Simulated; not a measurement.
# H_i (bond centre, by O) in ZnO (P6_3mc), charge −1, part 2 of 2

One charge state (−1) of a hydrogen interstitial in ZnO (P6_3mc), run in a cell of 72 host atoms with 1 H put in.

Plane-wave PAW DFT, r2SCAN and HSE06; relaxation and single points of a defect supercell at fixed charge in a uniform background.

So far. Step 3 (Single point on the relaxed structure): Under r2SCAN at the first k-point of a 2×2×2 shifted mesh, the highest filled state is spread over 69 of 73 atoms, and the lowest empty one, 0.79 eV above it, is spread over 51 of 73 atoms.

### Step 4. Relaxation, HSE06

Level of this step: plane-wave PAW DFT, HSE06; relaxation of all atoms of a supercell at fixed charge in a uniform background; PAW set soft_1.

A change of functional changes the forces, most of all where a carrier localises, so the structure is relaxed again under HSE06.

The sampling is now one point at (¼, ¼, ¼).

qm1.hrelax/input.yaml reads:

```yaml
crystal:
  checkpoint: "../qm1.relax.run"
  host: checkpoint
total_charge: -1
basis:
  ecutwfc: 420
  xc_grid: 2
hamiltonian:
  xc: hse06
  pseudopotentials: { kind: paw, paw: { folder: soft_1 } }
kpoints:
  mp_grid: { grid: [1, 1, 1], shift: [0.25, 0.25, 0.25] }
scf:
  occupations: { method: fixed }
  max_iter: 100
output:
  forces: true
  charged_corrections:
    epsilon: [5.3, 5.3, 5.34]
    static_epsilon: [10.11, 10.11, 10.97]
    defect_position: [0.5, 0.333333, 0.470078]
relax:
  f_tol: 0.03
  max_steps: 40
  escape_saddle: false
checkpoint:
  write: "../qm1.hrelax.run"
  compress: false
  write_wavefunctions: true
  write_every: 100000
```

Command:

```bash
$ dft run input.yaml --threads 32 --pin off --max-ram 84787MiB --backend cuda --events-out ev --progress --plain --runs-dir out --max-vram 78GiB
```

Numbers of over 12 decimals in the logs are rounded to 6 here.

The log of the run:

```text
[...]
Warning: kpoints.mp_grid.shift: disabling space-group detection — at a shift other than 0 and half a step a hybrid functional's run that is held to the crystal's symmetry can end above its lowest state, and by default nothing tells of it, so the full k-mesh [...]
[...]
exact exchange: scf.exx.singularity resolves to wigner_seitz, which cuts the screened interaction at the faces of the exchange supercell's Wigner-Seitz cell, so that each pair interacts once, at the shortest of its separations (the periodic images that this [...]
[...]
davidson cushion auto → on  (no smearing: the cushion is to keep the highest requested band from converging to the state above it; pin scf.eigensolver.cushion to override)
[...]
Crystal: 73 atoms, lattice volume = 850.248 Å³
Basis set: ecut = 420 eV, 16571 PW (Γ), exchange–correlation on 144×144×144 points (8 copies of the dense FFT grid, shifted against one another)
[...]
Free energy (F): -139926.377652 eV
[...]
Internal energy: -139926.377652 eV  (E = F + TS)
E sigma→0 (E₀):  -139926.377652 eV
Fermi energy:    9.539835 eV
[...]
--- Forces (eV/Å), atoms counted from 1 ---
  atom   1  Zn     0.00097608     0.00017365    -0.00029502
  atom   2  Zn    -0.00144384     0.00078945     0.00254791
  atom   3  O     -0.00242697     0.00025554    -0.00375042
  [... 3 atoms left out ...]
  [... 67 more lines of this table ...]
  max |Σ_I F_I| component: 1.91e-4 eV/Å
[...]
--- Band table (eV) ---
[...]
guard bands above this table: 37 of the run's 398 bands. The solve was not asked for them (output.publish_guard_bands: true or output.eigenvalues: true publishes all)
--- Relaxed structure (6 steps of the walk, 6 accepted, 0 SCFs on fresh bases) ---
  F+E_penalty+E_count = -139926.37765181 eV   max|allowed force component| = 1.144e-2 eV/Å
  atoms:
    - { symbol: Zn, position: [0.225211, 0.114375, 0.249808] }
    - { symbol: Zn, position: [0.111087, 0.224019, 0.002592] }
    - { symbol: O, position: [0.219684, 0.107591, 0.440649] }
    [... 3 atoms left out ...]
  [... 67 more lines of this table ...]
```

The job ended after 33 s (1 × NVIDIA GB200 with 32 threads of Arm Neoverse V2, shared host; peak memory 2.5 GiB; 2.4 min of CPU time).

Relaxation path:

```csv
step,energy less that of the first step (eV),largest force component (eV/Å)
1,0.0000,0.3514
2,-0.0020,0.0971
3,-0.0026,0.0286
4,-0.0029,0.0523
5,-0.0033,0.0373
6,-0.0034,0.0114
```

The atoms that moved most (Å):

```csv
atom,dx,dy,dz,length
H73,0.007,-0.013,-0.073,0.075
Zn33,0.000,0.009,-0.015,0.018
O35,0.001,-0.013,-0.009,0.016
Zn30,-0.001,0.013,0.008,0.015
Zn38,0.006,-0.011,-0.002,0.013
Zn62,-0.007,-0.010,-0.002,0.012
O32,0.000,0.002,0.009,0.009
O43,-0.002,-0.007,0.004,0.009
```

The largest force component ends at 0.0114 eV/Å, within the tolerance of 0.03 eV/Å. The energy fell by 0.00 eV.

Neighbours of H73 at the end:

```csv
atom,distance (Å)
O35,0.962
Zn30,2.027
Zn33,2.301
Zn62,2.524
Zn38,2.540
O27,2.614
O3,2.648
O28,2.722
```

### Step 5. Single point on the relaxed structure

This run also reports how far each state near the gap is spread.

qm1.hyb/input.yaml reads:

```yaml
crystal:
  checkpoint: "../qm1.hrelax.run"
  host: checkpoint
total_charge: -1
basis:
  ecutwfc: 420
  xc_grid: 2
hamiltonian:
  xc: hse06
  pseudopotentials: { kind: paw, paw: { folder: soft_1 } }
kpoints:
  mp_grid: { grid: [1, 1, 1], shift: [0.25, 0.25, 0.25] }
scf:
  occupations: { method: fixed }
  max_iter: 100
output:
  forces: true
  charged_corrections:
    epsilon: [5.3, 5.3, 5.34]
    static_epsilon: [10.11, 10.11, 10.97]
    defect_position: [0.5, 0.333333, 0.470078]
  eigenvalues: true
  eigenstates: { localisation: true }
checkpoint:
  read: "../qm1.hrelax.run"
  write: "../qm1.hyb.run"
  compress: false
  write_wavefunctions: false
  write_every: 100000
```

The log of the run:

```text
[...]
GPU FFT provider: cuFFT
GPU libraries: cuBLAS 13.8.1, cuFFT 12.4.0, cuSOLVER 12.3.2
[...]
Crystal: 73 atoms, lattice volume = 850.248 Å³
Basis set: ecut = 420 eV, 16571 PW (Γ), exchange–correlation on 144×144×144 points (8 copies of the dense FFT grid, shifted against one another)
Bands: 398, of which v1, the nominal top of the filled ones, is band 325 counted from 1 (324 counted from 0)
Symmetry: 1 space group operations
k-points: 1
[...]
GPU buffer pool allocated for 373248 grid points (all kernels)
[...]
Exchange kernel: α = 0.2500, screened, ω = 0.2079 Å⁻¹, Wigner–Seitz truncation, v(0) = 881.5643 eV·Å³, q-mesh 1×1×1, nearest image of the exchange supercell L = 9.70 Å, pair-density grid 45×45×50, without the augmentation charges, whose exchange is taken in [...]
Frozen-core exchange: fock
[...]
SCF 2 converged in 2 iterations: F = -139926.377652 eV  dr2 = 8.06e-11
[...]
the search or the solves at the SCF's close seem to have found levels that the self-consistency loop had missed (the run counts 1). By its estimate they hold under 1e-12 electrons; where the run keeps them, the occupations were computed again with them
WARN: the filled states extend beyond the cell (their overlap across the Brillouin zone is 0.036, against 0 in a metal and nearly 1 for localised states). With one k-point a hybrid's gap, moments and forces can then be wrong. [...]
[...]
Free energy (F): -139926.377652 eV
[...]
Internal energy: -139926.377652 eV  (E = F + TS)
E sigma→0 (E₀):  -139926.377652 eV
Fermi energy:    9.539835 eV
[...]
--- Forces (eV/Å), atoms counted from 1 ---
  atom   1  Zn     0.00098692     0.00019283    -0.00029833
  atom   2  Zn    -0.00144736     0.00078763     0.00256267
  atom   3  O     -0.00241721     0.00026290    -0.00374478
  [... 3 atoms left out ...]
  [... 67 more lines of this table ...]
  max |Σ_I F_I| component: 2.83e-5 eV/Å
[...]
--- Band table (eV) ---
[...]
```

The job ended after 7.8 s (1 × NVIDIA GB200 with 32 threads; peak memory 2.4 GiB).

Under HSE06 at one point at (¼, ¼, ¼), the highest filled state is spread over 69 of 73 atoms, and the lowest empty one, 1.04 eV above it, is spread over 51 of 73 atoms.

### Step 6. Outcome

| Item | Value |
| --- | --- |
| charge | −1 |
| total moment | none, the run has no spin polarisation |
| energy gained in the first finished relaxation of this state as set up | 5.85 eV, from the start as set up |
| largest displacement from the places given at the start (HSE06) | 0.73 Å, counted against the far atoms |
| neighbours of H73 (HSE06) | O 0.96, Zn 2.03, Zn 2.30, Zn 2.52, Zn 2.54, O 2.61, O 2.65 Å |
| highest filled state at the first k-point (r2SCAN, 2×2×2 shifted mesh) | spread over 69 of 73 atoms |
| lowest empty state at the first k-point (r2SCAN, 2×2×2 shifted mesh) | 0.79 eV above it, spread over 51 of 73 atoms |
| highest filled state at the first k-point (HSE06, one point at (¼, ¼, ¼)) | spread over 69 of 73 atoms |
| lowest empty state at the first k-point (HSE06, one point at (¼, ¼, ¼)) | 1.04 eV above it, spread over 51 of 73 atoms |

At charge −1 the cell relaxes by 5.85 eV from its start (a figure that depends in part on that start) in its first finished relaxation; after the last one (HSE06) atoms stand up to 0.73 Å from the places given at the start; at the first k-point (r2SCAN, 2×2×2 shifted mesh) the highest filled state is spread over 69 of 73 atoms and the lowest empty one lies 0.79 eV above it. The energy fell by 5.850 eV from the randomly displaced start; against the sites as typed, Zn30 ends farthest off, by 0.73 Å, once the mean shift is taken out. Under r2SCAN at a 2×2×2 shifted mesh, the place-levels run that reads this state adds a band-filling term of -1.83 eV, which it does where it finds carriers beyond a band edge of the host. Under HSE06, from the first step to the last the energy fell by 0.003 eV, and the largest move was 0.07 Å (H73). Keep in mind (HSE06 results): one k-point off the zone centre stands for the whole zone.

[Logs are printed without paths, hosts, clocks, repeated set-up lines and the standing remarks that a program may print on its own settings, such as how far it seeks lower states.]

[Hosts, paths, dates, database ids (printed as entryN), source tags and the programs' standing remarks are cut or masked in the printed files.]

[A defect's name tells the site on which it was built; relaxed atoms can leave that site.]

[For some hosts the program warned that the k-mesh of the response run may be too coarse for force constants and the static dielectric constant; such warnings are not shown here.]
